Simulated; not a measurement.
# Magnetic state of CuH4Cl2O2 (Eriochalcite) from several starts

Wanted: the moments of CuH4Cl2O2 (Eriochalcite) and the energy of each order that was tried.

Main program and level: unnamed code; PBEsol with U = 6 eV on Cu d; plane-wave spin-polarised DFT, collinear, default PAW files, self-consistent single point.

Most raw output is cut from this account.

## 1. The starting structure

The structure is orthorhombic, space group Pmna (No. 53). Conventional cell: a = 8.056 Å, b = 3.728 Å, c = 7.395 Å, α = 90.00°, β = 90.00°, γ = 90.00°. Nearest to Cu lie 2 O at 1.93 Å and 4 Cl at 2.27 to 2.91 Å and 4 H at 2.59 Å. Nearest to H lie 1 O at 0.95 Å. Cl has 4 H at 2.24 to 2.89 Å and 2 Cu at 2.27 to 2.91 Å nearest. Nearest to O lie 2 H at 0.95 Å and 1 Cu at 1.93 Å. Farther neighbours and most contacts between anions are not listed.

## 2. Run 1 (ferro ++)

The first start has every moment pointing the same way.

input.yaml reads:

```yaml
crystal:
  lattice:
    - [8.056, 0.0, 0.0]
    - [0.0, 3.728, 0.0]
    - [0.0, 0.0, 7.395]
  atoms:
    - { symbol: Cu, position: [0.0, 0.0, 0.0], spin: 1.0 }
    - { symbol: Cu, position: [0.5, 0.0, 0.5], spin: 1.0 }
    - { symbol: H, position: [0.3065, 0.1295, 0.0822] }
    - { symbol: H, position: [0.1935, 0.1295, 0.4178] }
    - { symbol: H, position: [0.1935, 0.8705, 0.5822] }
    - { symbol: H, position: [0.3065, 0.8705, 0.9178] }
    - { symbol: H, position: [0.6935, 0.8705, 0.9178] }
    - { symbol: H, position: [0.8065, 0.8705, 0.5822] }
    - { symbol: H, position: [0.8065, 0.1295, 0.4178] }
    - { symbol: H, position: [0.6935, 0.1295, 0.0822] }
    - { symbol: Cl, position: [0.0, 0.3804, 0.2402] }
    - { symbol: Cl, position: [0.5, 0.3804, 0.2598] }
    - { symbol: Cl, position: [0.5, 0.6196, 0.7402] }
    - { symbol: Cl, position: [0.0, 0.6196, 0.7598] }
    - { symbol: O, position: [0.239, 0.0, 0.0] }
    - { symbol: O, position: [0.261, 0.0, 0.5] }
    - { symbol: O, position: [0.761, 0.0, 0.0] }
    - { symbol: O, position: [0.739, 0.0, 0.5] }
magnetization:
  spin_polarized: true
kpoints:
  mp_grid: { grid: [4, 8, 4] }
hamiltonian:
  xc: pbesol
  hubbard:
    sites: [{ species: Cu, l: d, u_eff: 6.0 }]
    projectors: ortho-atomic
scf:
  occupations: { method: fermi_dirac, width: 0.05 }
checkpoint:
  write: ground.run
  compress: false
  write_wavefunctions: false
  write_every: 100000
```

Started as:

```sh
> dft run input.yaml --threads 32 --pin off --max-ram 92160MiB --backend cuda --events-out ev --progress --plain --runs-dir out --max-vram 78GiB
```

The job ended after 2.7 s (1 × NVIDIA GB200 with 32 threads of Arm Neoverse V2, shared host; peak memory 1.2 GiB).

Site moment by atom:

| atom | site moment (μB) |
| --- | --- |
| Cu1 | 0.636 |
| Cu2 | 0.636 |
| H3 | 0.001 |
| H4 | 0.001 |
| H5 | 0.001 |
| H6 | 0.001 |
| H7 | 0.001 |
| H8 | 0.001 |
| H9 | 0.001 |
| H10 | 0.001 |
| Cl11 | 0.088 |
| Cl12 | 0.088 |
| Cl13 | 0.088 |
| Cl14 | 0.088 |
| O15 | 0.023 |
| O16 | 0.023 |
| O17 | 0.023 |
| O18 | 0.023 |

The run ends ferromagnetic, with moments up to 0.636 μB.

## 3. Run 2 (antiferro q=(0,1/2,0) +−+−)

Wavevectors q are in fractions of the reciprocal vectors of the first cell as typed.

Now an order with opposed moments, at the same cutoff and smearing.

The shells start from the occupation matrices of the lowest run so far, in the hope that the orders share one orbital state.

This order needs a doubled cell of 36 atoms.

input.yaml reads:

```yaml
crystal:
  lattice:
    - [8.056, 0.0, 0.0]
    - [0.0, 7.456, 0.0]
    - [0.0, 0.0, 7.395]
  atoms:
    - { symbol: Cu, position: [0.0, 0.0, 0.0], spin: 1.0 }
    - { symbol: Cu, position: [0.0, 0.5, 0.0], spin: -1.0 }
    - { symbol: Cu, position: [0.5, 0.0, 0.5], spin: 1.0 }
    - { symbol: Cu, position: [0.5, 0.5, 0.5], spin: -1.0 }
    - { symbol: H, position: [0.3065, 0.06475, 0.0822] }
    - { symbol: H, position: [0.3065, 0.56475, 0.0822] }
    - { symbol: H, position: [0.1935, 0.06475, 0.4178] }
    - { symbol: H, position: [0.1935, 0.56475, 0.4178] }
[... 24 atom lines left out ...]
    - { symbol: O, position: [0.761, 0.0, 0.0] }
    - { symbol: O, position: [0.761, 0.5, 0.0] }
    - { symbol: O, position: [0.739, 0.0, 0.5] }
    - { symbol: O, position: [0.739, 0.5, 0.5] }
magnetization:
  spin_polarized: true
kpoints:
  mp_grid: { grid: [4, 4, 4] }
hamiltonian:
  xc: pbesol
  hubbard:
    occupation_matrices:
      a0_more:
        matrix:
          - [0.9964, 0.0, 0.0, 0.0028, 0.0]
          - [0.0, 0.9972, 0.0, 0.0, 0.0003]
          - [0.0, 0.0, 0.9942, 0.0017, 0.0]
          - [0.0028, 0.0, 0.0017, 0.9924, 0.0]
          - [0.0, 0.0003, 0.0, 0.0, 0.9973]
      a0_less:
        matrix:
          - [0.8238, 0.0, 0.1312, 0.2351, 0.0]
          - [0.0, 0.9974, 0.0, 0.0, 0.0005]
          - [0.1312, 0.0, 0.8937, -0.1746, 0.0]
          - [0.2351, 0.0, -0.1746, 0.6795, 0.0]
          - [0.0, 0.0005, 0.0, 0.0, 0.9975]
      a1_more:
        matrix:
          - [0.9964, 0.0, 0.0, 0.0028, 0.0]
          - [0.0, 0.9972, 0.0, 0.0, -0.0003]
          - [0.0, 0.0, 0.9942, -0.0017, 0.0]
          - [0.0028, 0.0, -0.0017, 0.9924, 0.0]
          - [0.0, -0.0003, 0.0, 0.0, 0.9973]
      a1_less:
        matrix:
          - [0.8238, 0.0, -0.1312, 0.2351, 0.0]
          - [0.0, 0.9974, 0.0, 0.0, -0.0005]
          - [-0.1312, 0.0, 0.8937, 0.1746, 0.0]
          - [0.2351, 0.0, 0.1746, 0.6795, 0.0]
          - [0.0, -0.0005, 0.0, 0.0, 0.9975]
    sites:
      - { site: 0, l: d, u_eff: 6.0, starting_ns: [{ spin: up, occupation_matrix: a0_more }, { spin: down, occupation_matrix: a0_less }] }
      - { site: 1, l: d, u_eff: 6.0, starting_ns: [{ spin: up, occupation_matrix: a0_less }, { spin: down, occupation_matrix: a0_more }] }
      - { site: 2, l: d, u_eff: 6.0, starting_ns: [{ spin: up, occupation_matrix: a1_more }, { spin: down, occupation_matrix: a1_less }] }
      - { site: 3, l: d, u_eff: 6.0, starting_ns: [{ spin: up, occupation_matrix: a1_less }, { spin: down, occupation_matrix: a1_more }] }
    projectors: ortho-atomic
scf:
  occupations: { method: fermi_dirac, width: 0.05 }
  lower_state_search: "off"
checkpoint:
  write: ground.run
  compress: false
  write_wavefunctions: false
  write_every: 100000
```

Wall time 3.3 s (1 × NVIDIA GB200 with 32 threads); peak memory 1.5 GiB; 43 s of CPU time.

Site moment by element, in μB:

| element | atoms | mean | spread (r.m.s.) | least | largest |
| --- | --- | --- | --- | --- | --- |
| Cu | 4 | 0.000 | 0.635 | -0.635 | 0.635 |
| H | 16 | 0.000 | 0.001 | -0.001 | 0.001 |
| Cl | 8 | 0.000 | 0.085 | -0.085 | 0.085 |
| O | 8 | 0.000 | 0.023 | -0.023 | 0.023 |

The atoms farthest from the mean of their element:

| atom | x, y, z (Å) | site moment (μB) |
| --- | --- | --- |
| Cu1 | 0.00, 0.00, 0.00 | 0.635 |
| Cu2 | 0.00, 3.73, 0.00 | -0.635 |
| Cu3 | 4.03, 0.00, 3.70 | 0.635 |
| Cu4 | 4.03, 3.73, 3.70 | -0.635 |
| Cl21 | 0.00, 1.42, 1.78 | 0.085 |
| Cl22 | 0.00, 5.15, 1.78 | -0.085 |
| Cl23 | 4.03, 1.42, 1.92 | 0.085 |
| Cl24 | 4.03, 5.15, 1.92 | -0.085 |

The run ends antiferromagnetic, with moments up to 0.635 μB, 0.135 meV an atom below the first run in free energy.

## 4. Start 3: antiferro +−

A self-consistent run from these starting moments shows which magnetic state they lead to.

To compare like with like, the orbital state of the lowest run so far is carried over.

input.yaml reads:

```yaml
crystal:
  lattice:
    - [8.056, 0.0, 0.0]
    - [0.0, 3.728, 0.0]
    - [0.0, 0.0, 7.395]
  atoms:
    - { symbol: Cu, position: [0.0, 0.0, 0.0], spin: 1.0 }
    - { symbol: Cu, position: [0.5, 0.0, 0.5], spin: -1.0 }
    - { symbol: H, position: [0.3065, 0.1295, 0.0822] }
    - { symbol: H, position: [0.1935, 0.1295, 0.4178] }
    - { symbol: H, position: [0.1935, 0.8705, 0.5822] }
    - { symbol: H, position: [0.3065, 0.8705, 0.9178] }
    - { symbol: H, position: [0.6935, 0.8705, 0.9178] }
    - { symbol: H, position: [0.8065, 0.8705, 0.5822] }
    - { symbol: H, position: [0.8065, 0.1295, 0.4178] }
    - { symbol: H, position: [0.6935, 0.1295, 0.0822] }
    - { symbol: Cl, position: [0.0, 0.3804, 0.2402] }
    - { symbol: Cl, position: [0.5, 0.3804, 0.2598] }
    - { symbol: Cl, position: [0.5, 0.6196, 0.7402] }
    - { symbol: Cl, position: [0.0, 0.6196, 0.7598] }
    - { symbol: O, position: [0.239, 0.0, 0.0] }
    - { symbol: O, position: [0.261, 0.0, 0.5] }
    - { symbol: O, position: [0.761, 0.0, 0.0] }
    - { symbol: O, position: [0.739, 0.0, 0.5] }
magnetization:
  spin_polarized: true
kpoints:
  mp_grid: { grid: [4, 8, 4] }
hamiltonian:
  xc: pbesol
  hubbard:
    occupation_matrices:
      a0_more:
        matrix:
          - [0.9964, 0.0, 0.0, 0.0028, 0.0]
          - [0.0, 0.9972, 0.0, 0.0, 0.0003]
          - [0.0, 0.0, 0.9941, 0.0017, 0.0]
          - [0.0028, 0.0, 0.0017, 0.9923, 0.0]
          - [0.0, 0.0003, 0.0, 0.0, 0.9972]
      a0_less:
        matrix:
          - [0.8246, 0.0, 0.131, 0.2346, 0.0]
          - [0.0, 0.9974, 0.0, 0.0, 0.0005]
          - [0.131, 0.0, 0.8938, -0.1747, 0.0]
          - [0.2346, 0.0, -0.1747, 0.6796, 0.0]
          - [0.0, 0.0005, 0.0, 0.0, 0.9975]
      a1_more:
        matrix:
          - [0.9964, 0.0, 0.0, 0.0028, 0.0]
          - [0.0, 0.9972, 0.0, 0.0, -0.0003]
          - [0.0, 0.0, 0.9941, -0.0017, 0.0]
          - [0.0028, 0.0, -0.0017, 0.9923, 0.0]
          - [0.0, -0.0003, 0.0, 0.0, 0.9972]
      a1_less:
        matrix:
          - [0.8246, 0.0, -0.131, 0.2346, 0.0]
          - [0.0, 0.9974, 0.0, 0.0, -0.0005]
          - [-0.131, 0.0, 0.8938, 0.1747, 0.0]
          - [0.2346, 0.0, 0.1747, 0.6796, 0.0]
          - [0.0, -0.0005, 0.0, 0.0, 0.9975]
    sites:
      - { site: 0, l: d, u_eff: 6.0, starting_ns: [{ spin: up, occupation_matrix: a0_more }, { spin: down, occupation_matrix: a0_less }] }
      - { site: 1, l: d, u_eff: 6.0, starting_ns: [{ spin: up, occupation_matrix: a1_less }, { spin: down, occupation_matrix: a1_more }] }
    projectors: ortho-atomic
scf:
  occupations: { method: fermi_dirac, width: 0.05 }
  lower_state_search: "off"
checkpoint:
  write: ground.run
  compress: false
  write_wavefunctions: false
  write_every: 100000
```

It took 2.1 s on 1 × NVIDIA GB200 with 32 threads; peak memory 1.2 GiB.

Site moment by atom:

| atom | site moment (μB) |
| --- | --- |
| Cu1 | 0.636 |
| Cu2 | -0.636 |
| H3 | 0.001 |
| H4 | -0.001 |
| H5 | -0.001 |
| H6 | 0.001 |
| H7 | 0.001 |
| H8 | -0.001 |
| H9 | -0.001 |
| H10 | 0.001 |
| Cl11 | 0.078 |
| Cl12 | -0.078 |
| Cl13 | -0.078 |
| Cl14 | 0.078 |
| O15 | 0.022 |
| O16 | -0.022 |
| O17 | 0.022 |
| O18 | -0.022 |

The run ends antiferromagnetic, with moments up to 0.636 μB, 0.0728 meV an atom above the first run in free energy.

## 5. Run 4 (antiferro q=(0,0,1/2) +−+−)

To compare like with like, the orbital state of the lowest run so far is carried over.

The cell is doubled to 36 atoms to hold this order.

input.yaml reads:

```yaml
crystal:
  lattice:
    - [8.056, 0.0, 0.0]
    - [0.0, 3.728, 0.0]
    - [0.0, 0.0, 14.79]
  atoms:
    - { symbol: Cu, position: [0.0, 0.0, 0.0], spin: 1.0 }
    - { symbol: Cu, position: [0.0, 0.0, 0.5], spin: -1.0 }
    - { symbol: Cu, position: [0.5, 0.0, 0.25], spin: 1.0 }
    - { symbol: Cu, position: [0.5, 0.0, 0.75], spin: -1.0 }
    - { symbol: H, position: [0.3065, 0.1295, 0.0411] }
    - { symbol: H, position: [0.3065, 0.1295, 0.5411] }
    - { symbol: H, position: [0.1935, 0.1295, 0.2089] }
    - { symbol: H, position: [0.1935, 0.1295, 0.7089] }
[... 24 atom lines left out ...]
    - { symbol: O, position: [0.761, 0.0, 0.0] }
    - { symbol: O, position: [0.761, 0.0, 0.5] }
    - { symbol: O, position: [0.739, 0.0, 0.25] }
    - { symbol: O, position: [0.739, 0.0, 0.75] }
magnetization:
  spin_polarized: true
kpoints:
  mp_grid: { grid: [4, 8, 2] }
hamiltonian:
  xc: pbesol
  hubbard:
    occupation_matrices:
      a0_more:
        matrix:
          - [0.9964, 0.0, 0.0, 0.0028, 0.0]
          - [0.0, 0.9972, 0.0, 0.0, 0.0003]
          - [0.0, 0.0, 0.9941, 0.0017, 0.0]
          - [0.0028, 0.0, 0.0017, 0.9923, 0.0]
          - [0.0, 0.0003, 0.0, 0.0, 0.9972]
      a0_less:
        matrix:
          - [0.8246, 0.0, 0.131, 0.2346, 0.0]
          - [0.0, 0.9974, 0.0, 0.0, 0.0005]
          - [0.131, 0.0, 0.8938, -0.1747, 0.0]
          - [0.2346, 0.0, -0.1747, 0.6796, 0.0]
          - [0.0, 0.0005, 0.0, 0.0, 0.9975]
      a1_more:
        matrix:
          - [0.9964, 0.0, 0.0, 0.0028, 0.0]
          - [0.0, 0.9972, 0.0, 0.0, -0.0003]
          - [0.0, 0.0, 0.9941, -0.0017, 0.0]
          - [0.0028, 0.0, -0.0017, 0.9923, 0.0]
          - [0.0, -0.0003, 0.0, 0.0, 0.9972]
      a1_less:
        matrix:
          - [0.8246, 0.0, -0.131, 0.2346, 0.0]
          - [0.0, 0.9974, 0.0, 0.0, -0.0005]
          - [-0.131, 0.0, 0.8938, 0.1747, 0.0]
          - [0.2346, 0.0, 0.1747, 0.6796, 0.0]
          - [0.0, -0.0005, 0.0, 0.0, 0.9975]
    sites:
      - { site: 0, l: d, u_eff: 6.0, starting_ns: [{ spin: up, occupation_matrix: a0_more }, { spin: down, occupation_matrix: a0_less }] }
      - { site: 1, l: d, u_eff: 6.0, starting_ns: [{ spin: up, occupation_matrix: a0_less }, { spin: down, occupation_matrix: a0_more }] }
      - { site: 2, l: d, u_eff: 6.0, starting_ns: [{ spin: up, occupation_matrix: a1_more }, { spin: down, occupation_matrix: a1_less }] }
      - { site: 3, l: d, u_eff: 6.0, starting_ns: [{ spin: up, occupation_matrix: a1_less }, { spin: down, occupation_matrix: a1_more }] }
    projectors: ortho-atomic
scf:
  occupations: { method: fermi_dirac, width: 0.05 }
  lower_state_search: "off"
checkpoint:
  write: ground.run
  compress: false
  write_wavefunctions: false
  write_every: 100000
```

The job ended after 5.9 s (1 × NVIDIA GB200 with 32 threads; peak memory 1.5 GiB).

The run ends antiferromagnetic, with moments up to 0.635 μB, 0.109 meV an atom below the first run in free energy.

## 6. Run 5 (antiferro q=(0,1/2,0) +−−+)

To compare like with like, the orbital state of the lowest run so far is carried over.

This order needs a doubled cell of 36 atoms.

input.yaml reads:

```yaml
crystal:
  lattice:
    - [8.056, 0.0, 0.0]
    - [0.0, 7.456, 0.0]
    - [0.0, 0.0, 7.395]
  atoms:
    - { symbol: Cu, position: [0.0, 0.0, 0.0], spin: 1.0 }
    - { symbol: Cu, position: [0.0, 0.5, 0.0], spin: -1.0 }
    - { symbol: Cu, position: [0.5, 0.0, 0.5], spin: -1.0 }
    - { symbol: Cu, position: [0.5, 0.5, 0.5], spin: 1.0 }
    - { symbol: H, position: [0.3065, 0.06475, 0.0822] }
    - { symbol: H, position: [0.3065, 0.56475, 0.0822] }
    - { symbol: H, position: [0.1935, 0.06475, 0.4178] }
    - { symbol: H, position: [0.1935, 0.56475, 0.4178] }
[... 24 atom lines left out ...]
    - { symbol: O, position: [0.761, 0.0, 0.0] }
    - { symbol: O, position: [0.761, 0.5, 0.0] }
    - { symbol: O, position: [0.739, 0.0, 0.5] }
    - { symbol: O, position: [0.739, 0.5, 0.5] }
magnetization:
  spin_polarized: true
kpoints:
  mp_grid: { grid: [4, 4, 4] }
hamiltonian:
  xc: pbesol
  hubbard:
    occupation_matrices:
      a0_more:
        matrix:
          - [0.9964, 0.0, 0.0, 0.0028, 0.0]
          - [0.0, 0.9972, 0.0, 0.0, 0.0003]
          - [0.0, 0.0, 0.9941, 0.0017, 0.0]
          - [0.0028, 0.0, 0.0017, 0.9923, 0.0]
          - [0.0, 0.0003, 0.0, 0.0, 0.9972]
      a0_less:
        matrix:
          - [0.8246, 0.0, 0.131, 0.2346, 0.0]
          - [0.0, 0.9974, 0.0, 0.0, 0.0005]
          - [0.131, 0.0, 0.8938, -0.1747, 0.0]
          - [0.2346, 0.0, -0.1747, 0.6796, 0.0]
          - [0.0, 0.0005, 0.0, 0.0, 0.9975]
      a1_more:
        matrix:
          - [0.9964, 0.0, 0.0, 0.0028, 0.0]
          - [0.0, 0.9972, 0.0, 0.0, -0.0003]
          - [0.0, 0.0, 0.9941, -0.0017, 0.0]
          - [0.0028, 0.0, -0.0017, 0.9923, 0.0]
          - [0.0, -0.0003, 0.0, 0.0, 0.9972]
      a1_less:
        matrix:
          - [0.8246, 0.0, -0.131, 0.2346, 0.0]
          - [0.0, 0.9974, 0.0, 0.0, -0.0005]
          - [-0.131, 0.0, 0.8938, 0.1747, 0.0]
          - [0.2346, 0.0, 0.1747, 0.6796, 0.0]
          - [0.0, -0.0005, 0.0, 0.0, 0.9975]
    sites:
      - { site: 0, l: d, u_eff: 6.0, starting_ns: [{ spin: up, occupation_matrix: a0_more }, { spin: down, occupation_matrix: a0_less }] }
      - { site: 1, l: d, u_eff: 6.0, starting_ns: [{ spin: up, occupation_matrix: a0_less }, { spin: down, occupation_matrix: a0_more }] }
      - { site: 2, l: d, u_eff: 6.0, starting_ns: [{ spin: up, occupation_matrix: a1_less }, { spin: down, occupation_matrix: a1_more }] }
      - { site: 3, l: d, u_eff: 6.0, starting_ns: [{ spin: up, occupation_matrix: a1_more }, { spin: down, occupation_matrix: a1_less }] }
    projectors: ortho-atomic
scf:
  occupations: { method: fermi_dirac, width: 0.05 }
  lower_state_search: "off"
checkpoint:
  write: ground.run
  compress: false
  write_wavefunctions: false
  write_every: 100000
```

Elapsed: 3.3 s, on 1 × NVIDIA GB200 with 32 threads; peak memory 1.5 GiB.

The run ends antiferromagnetic, with moments up to 0.635 μB, 0.146 meV an atom below the first run in free energy.

## 7. Start 6: antiferro q=(0,1/2,0) +−+−

An open shell under U can end in several orbital states, so this order is run again from the occupation matrices of the lowest run so far.

Edit input.yaml of step 6 so:

```diff
@@ -8,4 +8,4 @@
     - { symbol: Cu, position: [0.0, 0.5, 0.0], spin: -1.0 }
-    - { symbol: Cu, position: [0.5, 0.0, 0.5], spin: -1.0 }
-    - { symbol: Cu, position: [0.5, 0.5, 0.5], spin: 1.0 }
+    - { symbol: Cu, position: [0.5, 0.0, 0.5], spin: 1.0 }
+    - { symbol: Cu, position: [0.5, 0.5, 0.5], spin: -1.0 }
     - { symbol: H, position: [0.3065, 0.06475, 0.0822] }
@@ -54,11 +54,11 @@
           - [0.0, 0.9972, 0.0, 0.0, 0.0003]
-          - [0.0, 0.0, 0.9941, 0.0017, 0.0]
-          - [0.0028, 0.0, 0.0017, 0.9923, 0.0]
-          - [0.0, 0.0003, 0.0, 0.0, 0.9972]
+          - [0.0, 0.0, 0.9941, 0.0016, 0.0]
+          - [0.0028, 0.0, 0.0016, 0.9923, 0.0]
+          - [0.0, 0.0003, 0.0, 0.0, 0.9973]
       a0_less:
         matrix:
-          - [0.8246, 0.0, 0.131, 0.2346, 0.0]
+          - [0.8251, 0.0, 0.1309, 0.2342, 0.0]
           - [0.0, 0.9974, 0.0, 0.0, 0.0005]
-          - [0.131, 0.0, 0.8938, -0.1747, 0.0]
-          - [0.2346, 0.0, -0.1747, 0.6796, 0.0]
+          - [0.1309, 0.0, 0.8934, -0.1749, 0.0]
+          - [0.2342, 0.0, -0.1749, 0.6795, 0.0]
           - [0.0, 0.0005, 0.0, 0.0, 0.9975]
@@ -68,11 +68,11 @@
           - [0.0, 0.9972, 0.0, 0.0, -0.0003]
-          - [0.0, 0.0, 0.9941, -0.0017, 0.0]
-          - [0.0028, 0.0, -0.0017, 0.9923, 0.0]
-          - [0.0, -0.0003, 0.0, 0.0, 0.9972]
+          - [0.0, 0.0, 0.9941, -0.0016, 0.0]
+          - [0.0028, 0.0, -0.0016, 0.9923, 0.0]
+          - [0.0, -0.0003, 0.0, 0.0, 0.9973]
       a1_less:
         matrix:
-          - [0.8246, 0.0, -0.131, 0.2346, 0.0]
+          - [0.8251, 0.0, -0.1309, 0.2342, 0.0]
           - [0.0, 0.9974, 0.0, 0.0, -0.0005]
-          - [-0.131, 0.0, 0.8938, 0.1747, 0.0]
-          - [0.2346, 0.0, 0.1747, 0.6796, 0.0]
+          - [-0.1309, 0.0, 0.8934, 0.1749, 0.0]
+          - [0.2342, 0.0, 0.1749, 0.6795, 0.0]
           - [0.0, -0.0005, 0.0, 0.0, 0.9975]
@@ -81,4 +81,4 @@
       - { site: 1, l: d, u_eff: 6.0, starting_ns: [{ spin: up, occupation_matrix: a0_less }, { spin: down, occupation_matrix: a0_more }] }
-      - { site: 2, l: d, u_eff: 6.0, starting_ns: [{ spin: up, occupation_matrix: a1_less }, { spin: down, occupation_matrix: a1_more }] }
-      - { site: 3, l: d, u_eff: 6.0, starting_ns: [{ spin: up, occupation_matrix: a1_more }, { spin: down, occupation_matrix: a1_less }] }
+      - { site: 2, l: d, u_eff: 6.0, starting_ns: [{ spin: up, occupation_matrix: a1_more }, { spin: down, occupation_matrix: a1_less }] }
+      - { site: 3, l: d, u_eff: 6.0, starting_ns: [{ spin: up, occupation_matrix: a1_less }, { spin: down, occupation_matrix: a1_more }] }
     projectors: ortho-atomic
```

Elapsed: 2.7 s, on 1 × NVIDIA GB200 with 32 threads; peak memory 1.5 GiB; 32 s of CPU time.

The run ends antiferromagnetic, with moments up to 0.635 μB, 0.135 meV an atom below the first run in free energy.

It ends on the same state as the earlier run of this order.

(Part 1 of 2 ends here.)

[Logs and program files are shortened in this print: banners, set-up blocks, solver, clock and traceback lines can be left out without a mark of their own.]

[Logs are printed without paths, hosts, clocks, repeated set-up lines and the standing remarks that a program may print on its own settings, such as how far it seeks lower states.]

[Hosts, paths, dates, database ids (printed as entryN), source tags and the programs' standing remarks are cut or masked in the printed files.]

[Where a cell is said to come from a database of computed structures, the database is the Materials Project.]
